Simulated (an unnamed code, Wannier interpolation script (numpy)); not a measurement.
# MnAu: Hall response at cheaper and tighter settings, part 2 of 2

Cheaper and tighter settings are run for MnAu. Which results move, and what do they cost?

unnamed code; PBE, plane waves, spinors with spin–orbit coupling; Wannier interpolation.

So far. Step 5 (Self-consistent run, the unnamed code): The run ends ferromagnetic, in the typed pattern. Step 5 (Self-consistent run, the unnamed code): Against the run before, the free energy moves by -311 meV an atom.

**7. Sums over the zone**

Level of this step: Wannier interpolation of PBE plane-wave DFT on spinors with spin-orbit coupling, norm-conserving fully relativistic potentials; rigid bands, intrinsic parts; majority spin along the axis (Wannier interpolation script (numpy)).

The script again builds its own model from the overlaps and sums it.

berry.in reads:

```
seed = w
model = projections
fermi_energy = 17.53824
temperature = 300
threads = 2
electrons = 18
moments = -0.000 0.000 3.770  -0.000 0.000 0.159
meshes = 16 16 16  36 36 36  56 56 56
reduce_mesh = true
outer_window = 8.08 55.73
frozen_window = 8.08 20.54
subspace_iterations = 15
spread_steps = 150
start = atomic
broadening = 0.2
plane = -0.5 -0.5 -0.0  1 0 0  0 1 0
plane_points = 61
node_window = 0.2
node_mesh = 14
tight_binding_limit = true
bands_file = bands.tsv
path = 0 0 0  0 0.5 0  0.5 0.5 0  0 0 0  0.5 0.5 0.5  0 0.5 0
check_window = 1.5
```

Command:

```bash
python berry.py berry.in
```

Numbers of over 12 decimals in the logs are rounded to 6 here.

Log:

```text
Wannier interpolation of Berry-phase quantities

 bands 89, functions 36, k-points 64 (4 4 4), neighbours 6
 states in the outer window: 64 to 72; frozen: 20 to 25
 subspace: Omega_I = 25.3598 A^2 after 15 iterations; least singular value of the projections 8.34e-02; spread descent 30 steps; share on the trial orbitals 0.9874
 total spread 41.2767 A^2
   n      centre (A)                     spread (A^2)
   1    1.6039    1.6039    1.6039     1.4802
   2    1.6039    1.6039    1.6039     1.4753
   3    1.6039    1.6039    1.6039     1.7284
   4    1.6039    1.6039    1.6039     1.8356
   5    1.6039    1.6039    1.6039     1.7284
   6    1.6039    1.6039    1.6039     1.8358
[...]
sums are averaged over 16 operations of the point group (8 with time reversal)
 Fermi level of the model for 18 electrons at 300 K: 17.5628 eV (+25 meV from the typed one)

 bands on the path within 1.5 eV of the Fermi level: miss against the run's own, r.m.s. 22.5 meV, largest 252 meV (568 levels)
 model ready after 10 s

 anomalous Hall conductivity at the Fermi level (S/cm)
   mesh            T = 0: yz          zx          xy    |  T: yz          zx          xy       seconds   points summed
   16   16   16          0.0         0.0      -185.7  |         0.0         0.0      -187.6       6.6      4096
   36   36   36          0.0         0.0       -51.5  |         0.0         0.0      -185.4       8.1      4800
   56   56   56          0.0         0.0      -215.6  |         0.0         0.0      -215.3      29.9     18432
 mesh 16 16 16: spin Hall z:xy x:yz y:zx      44.0     257.7    -102.4; orbital     837.9     994.0     876.8; Nernst   0.000   0.000   0.340
 mesh 36 36 36: spin Hall z:xy x:yz y:zx      88.1     257.6    -119.0; orbital     869.3     951.7     813.9; Nernst   0.000   0.000  -0.141
 mesh 56 56 56: spin Hall z:xy x:yz y:zx     109.5     185.0    -127.0; orbital     852.9     911.5     803.2; Nernst   0.000   0.000  -0.431
 without the off-diagonal position elements, mesh 36 36 36, at T:         0.0         0.0      -169.6
 largest part removed by the averaging on the shifted mesh 16 16 16 (noise of model and mesh): ahc 55, shc 92, ohc 137

 at the Fermi level, T = 300 K: states below 18.004, density of states 0.996 /eV a cell
 anomalous Nernst conductivity yz zx xy (A/(m K)):     0.000     0.000    -0.431
 plasma energies xx yy zz (eV):    6.564    6.564    6.584
 spin moment of the model (muB):    0.000    0.000    4.182
 orbital moment about the atoms (muB):   0.0000   0.0000   0.0330
 spin Hall conductivity ((hbar/e) S/cm); rows current, columns field
   x         0.0        0.0        0.0
             0.0        0.0      185.0
             0.0      127.0        0.0
   y         0.0        0.0     -185.0
             0.0        0.0        0.0
          -127.0        0.0        0.0
   z         0.0      109.5        0.0
          -109.5        0.0        0.0
             0.0        0.0        0.0
 orbital (atom-centred) Hall conductivity ((hbar/e) S/cm); rows current, columns field
   x         0.0        0.0        0.0
             0.0        0.0      911.5
             0.0     -803.2        0.0
   y         0.0        0.0     -911.5
             0.0        0.0        0.0
           803.2        0.0        0.0
   z         0.0      852.9        0.0
          -852.9        0.0        0.0
             0.0        0.0        0.0
[...]
curvature map on 61 x 61 points: largest |Omega| x y z (A^2)        0.0        0.0       72.6

 touching points of neighbouring bands within 0.2 eV: 18 found (6 s; the search isn't exhaustive)
    k (fractional)              lower band  E-EF (eV)  Chern number
   0.3819   0.3819   0.2555       18      -0.102 line or unresolved
   0.3368   0.3368   0.3556       18      -0.063 line or unresolved
  -0.2685  -0.2757   0.5000       18       0.172 line or unresolved
  -0.4134  -0.3998   0.0000       19      -0.030 line or unresolved
   0.3368   0.3368  -0.3556       18      -0.063 line or unresolved
  -0.3819   0.3819   0.2555       18      -0.102 line or unresolved
   0.3819  -0.3819   0.2555       18      -0.102 line or unresolved
   0.3368  -0.3368   0.3556       18      -0.063 line or unresolved
  -0.3368   0.3368   0.3556       18      -0.063 line or unresolved
  -0.3819  -0.3819  -0.2555       18      -0.102 line or unresolved
   0.3626   0.1650  -0.5000       18       0.005 line or unresolved
   0.1650   0.3626  -0.5000       18       0.005 line or unresolved
  -0.3368  -0.3368  -0.3556       18      -0.063 line or unresolved
   0.3819   0.3819  -0.2555       18      -0.102 line or unresolved
  -0.4128   0.3856   0.0000       19       0.049 line or unresolved
   0.3856  -0.4128   0.0000       19       0.049 line or unresolved
  -0.3487  -0.1835  -0.5000       18       0.060 line or unresolved
  -0.1835  -0.3487  -0.5000       18       0.060 line or unresolved

 done after 70 s
```

The job ended after 71 s (2 threads of Arm Neoverse V1, shared host; peak memory 0.33 GiB).

Counting electrons on the dense mesh moves the Fermi energy by +25 meV from the typed one; the mesh and smearing of the self-consistent run and the miss of the model all enter. All sums of the script use the moved value.

The model follows the run's bands within 1.5 eV of the Fermi energy to 23 meV r.m.s. and 252 meV at worst, inside the 50 and 400 meV that were set as limits.

On the meshes from coarse to fine the Hall conductivity along the spin axis at 300 K reads -188, -185 and -215 S/cm. The last step changes it by about 14 %, so the sum is not converged.

On the meshes from coarse to fine the spin Hall component z:xy at 300 K reads 44, 88 and 110 (hbar/e) S/cm. The last step changes it by about 20 %, so the sum is not converged.

**8. Self-consistent run, the unnamed code**

The chain is run anew with the cutoff, the self-consistent mesh, the Wannier mesh and the top of the frozen window raised together, so their effects aren't told apart.

Starting order: parallel moments, majority spin along (0.00, 0.00, 1.00).

input.yaml reads:

```yaml
crystal:
  lattice:
    - [3.20775807, 0.0, 0.0]
    - [0.0, 3.20775807, 0.0]
    - [0.0, 0.0, 3.20775807]
  atoms:
    - { symbol: Mn, position: [0.5, 0.5, 0.5], spin: 3.5, spin_axis: [0.0, 0.0, 1.0] }
    - { symbol: Au, position: [0.0, 0.0, 0.0] }
kpoints:
  mp_grid: { grid: [8, 8, 8] }
  band_path:
    path:
      - [0.0, 0.0, 0.0]
      - [0.0, 0.5, 0.0]
      - [0.5, 0.5, 0.0]
      - [0.0, 0.0, 0.0]
      - [0.5, 0.5, 0.5]
      - [0.0, 0.5, 0.0]
    npoints: 15
scf:
  occupations: { method: fermi_dirac, width: 0.05 }
  n_extra_bands: 20
  max_iter: 120
hamiltonian:
  xc: pbe
  pseudopotentials: { kind: nc_fr }
magnetization:
  noncollinear: true
  spin_orbit: true
basis:
  ecutwfc: 1310.0
output:
  write_bands: true
  eigenvalues: true
checkpoint:
  write: ck
```

Command:

```bash
dft run input.yaml --threads 2 --pin off --max-ram 5120MiB --backend cpu --events-out ev --progress --plain --runs-dir out
```

Log:

```text
[...]
Crystal: 2 atoms, lattice volume = 33.007 Å³
Basis set: ecut = 1310 eV, 3575 PW (Γ)
Bands: 54, of which v1, the nominal top of the filled ones, is band 34 counted from 1 (33 counted from 0)
Symmetry: 8 space group operations + 8 with time reversal
[...]
k-points: 75 of 512 (time reversal used)
Projection manifold: j_resolved (fully-relativistic pseudo-atomic orbitals)
[...]
k-point 0: bands = [... 30 lower, 15.8218, 15.9522, 16.0526, 18.4991, 18.5044, 19.4204, 19.4765, 19.5238, ... 16 higher]
  k-point 1: bands = [... 30 lower, 15.6052, 15.8274, 15.8654, 18.3815, 18.4974, 19.1158, 19.2556, 19.4159, ... 16 higher]
  k-point 2: bands = [... 30 lower, 15.2469, 15.3481, 15.6342, 18.0861, 18.1417, 18.5614, 18.7611, 19.2682, ... 16 higher]
  k-point 74: bands = [... 30 lower, 15.4702, 16.0667, 16.2820, 16.4980, 19.8579, 19.8620, 20.6274, 20.7061, ... 16 higher]
[key lines of the parts left out:]
SCF converged after 12 iterations
Magnetization: |M| = 4.1106 μB,  M = (+0.0000, +0.0000, +4.1106) μB
Free energy (F): -6982.847987 eV
Fermi energy:    17.502089 eV
```

Elapsed: 3 min, on 2 threads; peak memory 1.1 GiB; 5.9 min of CPU time.

Read from the output:

```
Fermi energy  : 17.50 eV
magnetization : 4.111 μB
```

The run ends ferromagnetic, in the typed pattern.

Against the run before, the free energy moves by -38 meV an atom.

**9. Overlaps and projections**

The Wannier step is made anew for this run.

Trial orbitals: Mn 4s, Mn 4p, Mn 3d, Au 6s, Au 6p and Au 5d (36 spinor functions). The windows are counted from the Fermi energy of the run before: outer to 38.4 eV above it, frozen to 4.0 eV.

input.yaml, the sections that differ from step 8:

```yaml
kpoints:
  mp_grid: { grid: [8, 8, 8] }
checkpoint:
  read: ck
  post_process_only: true
output:
  wannier:
    kmesh: [5, 5, 5]
    projections:
      - { species: Mn, l: s, shell: 4 }
      - { species: Mn, l: p, shell: 4 }
      - { species: Mn, l: d, shell: 3 }
      - { species: Au, l: s, shell: 6 }
      - { species: Au, l: p, shell: 6 }
      - { species: Au, l: d, shell: 5 }
    seedname: w
    disentanglement:
      window: [8.11, 55.88]
      frozen_window: [8.11, 21.5]
      conv_tol: 1.0e-07
      mix: 0.5
    minimise: true
    conv_tol: 1.0e-05
    max_iter: 1500
    write_tb: true
    ahc: { kmesh: [15, 15, 15], sigma_tolerance_s_per_cm: 25.0 }
# crystal, scf, hamiltonian, magnetization, basis: as in step 8
```

Log:

```text
Mn: the file doesn't list 4p, so it is added from the neutral free atom
Au: the file doesn't list 6p, so it is added from the neutral free atom
[...]
Crystal: 2 atoms, lattice volume = 33.007 Å³
Basis set: ecut = 1310 eV, 3575 PW (Γ)
Bands: 54, of which v1, the nominal top of the filled ones, is band 34 counted from 1 (33 counted from 0)
Symmetry: 8 space group operations + 8 with time reversal
[...]
k-point 0: bands = [... 30 lower, 15.8218, 15.9522, 16.0526, 18.4991, 18.5044, 19.4204, 19.4765, 19.5238, ... 16 higher]
  k-point 1: bands = [... 30 lower, 15.6052, 15.8274, 15.8654, 18.3815, 18.4974, 19.1158, 19.2556, 19.4159, ... 16 higher]
  k-point 2: bands = [... 30 lower, 15.2469, 15.3481, 15.6342, 18.0861, 18.1417, 18.5614, 18.7611, 19.2682, ... 16 higher]
  k-point 74: bands = [... 30 lower, 15.4702, 16.0667, 16.2820, 16.4980, 19.8579, 19.8620, 20.6274, 20.7061, ... 16 higher]
[...]
[key lines of the parts left out:]
Magnetization: |M| = 4.1106 μB,  M = (+0.0000, +0.0000, +4.1106) μB
Free energy (F): -6982.847987 eV
Fermi energy:    17.502089 eV
```

Elapsed: 7.4 min, on 2 threads; peak memory 2.3 GiB.

This step gave:

- gauge-invariant spread: 26.18 Å²
- total spread: 32.24 Å²
- line searches of the spread: 37
- subspace iterations: 91
- mean miss of frozen states between mesh points: 0.005552 eV

The run warns that some states missed the solver's threshold; the test on the path below shows whether that reached the model.

**10. Interpolation on dense meshes**

The script again builds its own model from the overlaps and sums it.

berry.in reads:

```
seed = w
model = projections
fermi_energy = 17.50209
temperature = 300
threads = 2
electrons = 18
moments = 0.000 0.000 3.665  0.000 0.000 0.112
meshes = 15 15 15  35 35 35  55 55 55
reduce_mesh = true
outer_window = 8.11 55.62
frozen_window = 8.11 21.50
subspace_iterations = 15
spread_steps = 150
start = atomic
broadening = 0.05
plane = -0.0 -0.5 -0.5  0 1 0  0 0 1
plane_points = 61
node_window = 0.2
node_mesh = 14
tight_binding_limit = true
bands_file = bands.tsv
path = 0 0 0  0 0.5 0  0.5 0.5 0  0 0 0  0.5 0.5 0.5  0 0.5 0
check_window = 1.5
```

Command:

```bash
python berry.py berry.in
```

Log:

```text
Wannier interpolation of Berry-phase quantities

 bands 87, functions 36, k-points 125 (5 5 5), neighbours 6
 states in the outer window: 64 to 70; frozen: 22 to 25
 subspace: Omega_I = 26.1353 A^2 after 15 iterations; least singular value of the projections 8.35e-02; spread descent 48 steps; share on the trial orbitals 0.9889
 total spread 42.8091 A^2
   n      centre (A)                     spread (A^2)
   1    1.6039    1.6039    1.6039     1.5762
   2    1.6039    1.6039    1.6039     1.5588
   3    1.6039    1.6039    1.6039     1.8232
   4    1.6039    1.6039    1.6039     1.9291
   5    1.6039    1.6039    1.6039     1.8228
   6    1.6039    1.6039    1.6039     1.9290
[...]
sums are averaged over 16 operations of the point group (8 with time reversal)
 Fermi level of the model for 18 electrons at 300 K: 17.5430 eV (+41 meV from the typed one)

 bands on the path within 1.5 eV of the Fermi level: miss against the run's own, r.m.s. 13.8 meV, largest 53 meV (600 levels)
 model ready after 20 s

 anomalous Hall conductivity at the Fermi level (S/cm)
   mesh            T = 0: yz          zx          xy    |  T: yz          zx          xy       seconds   points summed
   15   15   15          0.0         0.0      -320.2  |         0.0         0.0      -226.6       6.0      3375
   35   35   35          0.0         0.0      -354.9  |         0.0         0.0      -370.4       8.7      5000
   55   55   55          0.0         0.0      -240.5  |         0.0         0.0      -285.8      26.6     15750
 mesh 15 15 15: spin Hall z:xy x:yz y:zx     134.7     164.0     -97.8; orbital     800.5     932.8     751.3; Nernst   0.000   0.000  -0.826
 mesh 35 35 35: spin Hall z:xy x:yz y:zx     138.7     185.3    -188.2; orbital     856.8     985.4     840.0; Nernst   0.000   0.000  -1.800
 mesh 55 55 55: spin Hall z:xy x:yz y:zx     126.5     237.4    -152.8; orbital     857.0     982.9     830.6; Nernst   0.000   0.000  -0.823
 without the off-diagonal position elements, mesh 35 35 35, at T:         0.0         0.0      -355.0
 largest part removed by the averaging on the shifted mesh 15 15 15 (noise of model and mesh): ahc 58, shc 63, ohc 96

 at the Fermi level, T = 300 K: states below 17.997, density of states 1.086 /eV a cell
 anomalous Nernst conductivity yz zx xy (A/(m K)):     0.000     0.000    -0.823
 plasma energies xx yy zz (eV):    6.670    6.670    6.758
 spin moment of the model (muB):    0.000    0.000    4.143
 orbital moment about the atoms (muB):   0.0000   0.0000   0.0322
 spin Hall conductivity ((hbar/e) S/cm); rows current, columns field
   x         0.0        0.0        0.0
             0.0        0.0      237.4
             0.0      152.8        0.0
   y         0.0        0.0     -237.4
             0.0        0.0        0.0
          -152.8        0.0        0.0
   z         0.0      126.5        0.0
          -126.5        0.0        0.0
             0.0        0.0        0.0
 orbital (atom-centred) Hall conductivity ((hbar/e) S/cm); rows current, columns field
   x         0.0        0.0        0.0
             0.0        0.0      982.9
             0.0     -830.6        0.0
   y         0.0        0.0     -982.9
             0.0        0.0        0.0
           830.6        0.0        0.0
   z         0.0      857.0        0.0
          -857.0        0.0        0.0
             0.0        0.0        0.0
[...]
curvature map on 61 x 61 points: largest |Omega| x y z (A^2)        0.0       25.5       31.6

 touching points of neighbouring bands within 0.2 eV: 26 found (15 s; the search isn't exhaustive)
    k (fractional)              lower band  E-EF (eV)  Chern number
   0.3853   0.3853  -0.2258       18      -0.118       +1
  -0.3853   0.3853   0.2258       18      -0.118       -1
   0.3853  -0.3853   0.2258       18      -0.118       -1
   0.3300   0.3300  -0.3408       18      -0.020 line or unresolved
  -0.3778  -0.4145   0.0000       19       0.087 line or unresolved
  -0.3253   0.3253  -0.3367       17      -0.123 line or unresolved
   0.3253  -0.3253  -0.3367       17      -0.123 line or unresolved
   0.3300  -0.3300   0.3408       18      -0.020 line or unresolved
  -0.3300   0.3300   0.3408       18      -0.020 line or unresolved
  -0.3253  -0.3253   0.3367       17      -0.123 line or unresolved
  -0.4155   0.3829   0.0000       19       0.058 line or unresolved
   0.3829  -0.4155   0.0000       19       0.058 line or unresolved
   0.3370   0.1895   0.5000       18       0.095 line or unresolved
   0.1895   0.3370   0.5000       18       0.095 line or unresolved
   0.4167   0.4042   0.0000       19      -0.056 line or unresolved
   0.4042   0.4167   0.0000       19      -0.056 line or unresolved
  -0.4171   0.3956   0.0000       19      -0.014 line or unresolved
   0.3956  -0.4171   0.0000       19      -0.014 line or unresolved
  -0.3300  -0.3300   0.3408       18      -0.020 line or unresolved
   0.3300  -0.3300  -0.3408       18      -0.020 line or unresolved
  -0.3300   0.3300  -0.3408       18      -0.020 line or unresolved
  -0.3853  -0.3853   0.2258       18      -0.118       -1
  -0.3853   0.3853  -0.2258       18      -0.118       +1
   0.3853  -0.3853  -0.2258       18      -0.118       +1
   0.2363   0.2944  -0.5000       18       0.171 line or unresolved
   0.2944   0.2363  -0.5000       18       0.171 line or unresolved

 done after 91 s
```

The job ended after 92 s (2 threads; peak memory 0.57 GiB; 2.4 min of CPU time).

Counting electrons on the dense mesh moves the Fermi energy by +41 meV from the typed one; the mesh and smearing of the self-consistent run and the miss of the model all enter. All sums of the script use the moved value.

The model follows the run's bands within 1.5 eV of the Fermi energy to 14 meV r.m.s. and 53 meV at worst, inside the 50 and 400 meV that were set as limits.

On the meshes from coarse to fine the Hall conductivity along the spin axis at 300 K reads -227, -370 and -286 S/cm. The last step changes it by about 30 %, so the sum is not converged.

On the meshes from coarse to fine the spin Hall component z:xy at 300 K reads 135, 139 and 126 (hbar/e) S/cm. The last step changes it by about 10 %.

**11. Side by side**

| run | Hall conductivity along the spin axis (S/cm) | spin Hall conductivity ((hbar/e) S/cm) | miss along the path near the Fermi energy, r.m.s. (eV) | core-minutes |
| --- | --- | --- | --- | --- |
| 1040 eV, SCF 7×7×7, Wannier 4×4×4 | -215 | 110 | 0.0225 | 16 |
| 1310 eV, SCF 8×8×8, Wannier 5×5×5 | -286 | 126 | 0.0138 | 24 |

The runs together. Anomalous Hall conductivity against shift of the Fermi energy, zero at the neutral filling:

| shift of the Fermi energy (eV) | 1040 eV, SCF 7×7×7, Wannier 4×4×4 (S/cm) | 1310 eV, SCF 8×8×8, Wannier 5×5×5 (S/cm) |
| --- | --- | --- |
| -1.50 | 185 | 161 |
| -1.40 | 395 | 238 |
| -1.35 | 539 | 337 |
| -1.25 | 513 | 357 |
| -1.20 | 335 | 290 |
| -1.10 | -44.2 | 178 |
| -1.00 | -6.8 | 76.7 |
| -0.95 | -55 | 19.7 |
| -0.85 | -164 | -117 |
| -0.75 | -225 | -230 |
| -0.70 | -243 | -252 |
| -0.60 | -295 | -270 |
| -0.55 | -315 | -285 |
| -0.45 | -363 | -355 |
| -0.35 | -399 | -442 |
| -0.30 | -392 | -477 |
| -0.20 | -337 | -393 |
| -0.10 | -308 | -321 |
| -0.05 | -253 | -317 |
| 0.00 | -215 | -286 |
| 0.05 | -182 | -223 |
| 0.10 | -123 | -194 |
| 0.20 | -176 | -169 |
| 0.30 | -282 | -247 |
| 0.35 | -291 | -265 |
| 0.45 | -270 | -179 |
| 0.55 | -384 | -165 |
| 0.60 | -358 | -180 |
| 0.70 | -336 | -353 |
| 0.75 | -419 | -442 |
| 0.85 | -201 | -191 |
| 0.95 | 50 | 106 |
| 1.00 | 146 | 232 |
| 1.10 | 257 | 238 |
| 1.20 | 130 | 190 |
| 1.25 | 173 | 181 |
| 1.35 | 1878 | 234 |
| 1.40 | 2052 | 178 |
| 1.50 | 33 | 28.6 |

**12. What came out**

```
Hall conductivity along the spin axis, 1040 eV, SCF 7×7×7, Wannier 4×4×4 : -215 S/cm, in doubt
Hall conductivity along the spin axis, 1310 eV, SCF 8×8×8, Wannier 5×5×5 : -286 S/cm, in doubt
```

Runs whose values don't stand are left out. From the first to the last of the runs compared the Hall conductivity along the spin axis goes from -215 to -286 S/cm, at 1.5 times the cost; the last two runs differ by about 71, less than the last mesh step of their own sums (85), so at the Fermi energy no effect of these settings is shown. In doubt for 1040 eV, SCF 7×7×7, Wannier 4×4×4: the Hall value (not converged in the mesh) and the spin Hall value (not converged in the mesh; on the coarsest mesh the averaging over the point group removed a part that isn't small against it). In doubt for 1310 eV, SCF 8×8×8, Wannier 5×5×5: the Hall value (not converged in the mesh). The spin Hall value goes 110? → 126 (? marks a value in doubt). The net moment goes 4.31 → 4.11 μB, and the miss along the path 23 → 14 meV. Only the intrinsic part is computed; wherever there are carriers, scattering adds side-jump and skew parts of either sign. The typed magnetic state was kept; it was not shown to be the lowest, and a real sample may order otherwise. The cell comes from a database of computed structures and need not be a phase that has been made.

[Logs and program files are shortened in this print: banners, set-up blocks, solver, clock and traceback lines can be left out without a mark of their own.]

[Logs are printed without paths, hosts, clocks, repeated set-up lines and the standing remarks that a program may print on its own settings, such as how far it seeks lower states.]

[Hosts, paths, dates, database ids (printed as entryN), source tags and the programs' standing remarks are cut or masked in the printed files.]

[Where a cell is said to come from a database of computed structures, the database is the Materials Project.]

[Lattice constants of own cells that a recipe calls measured were typed without a cited source.]
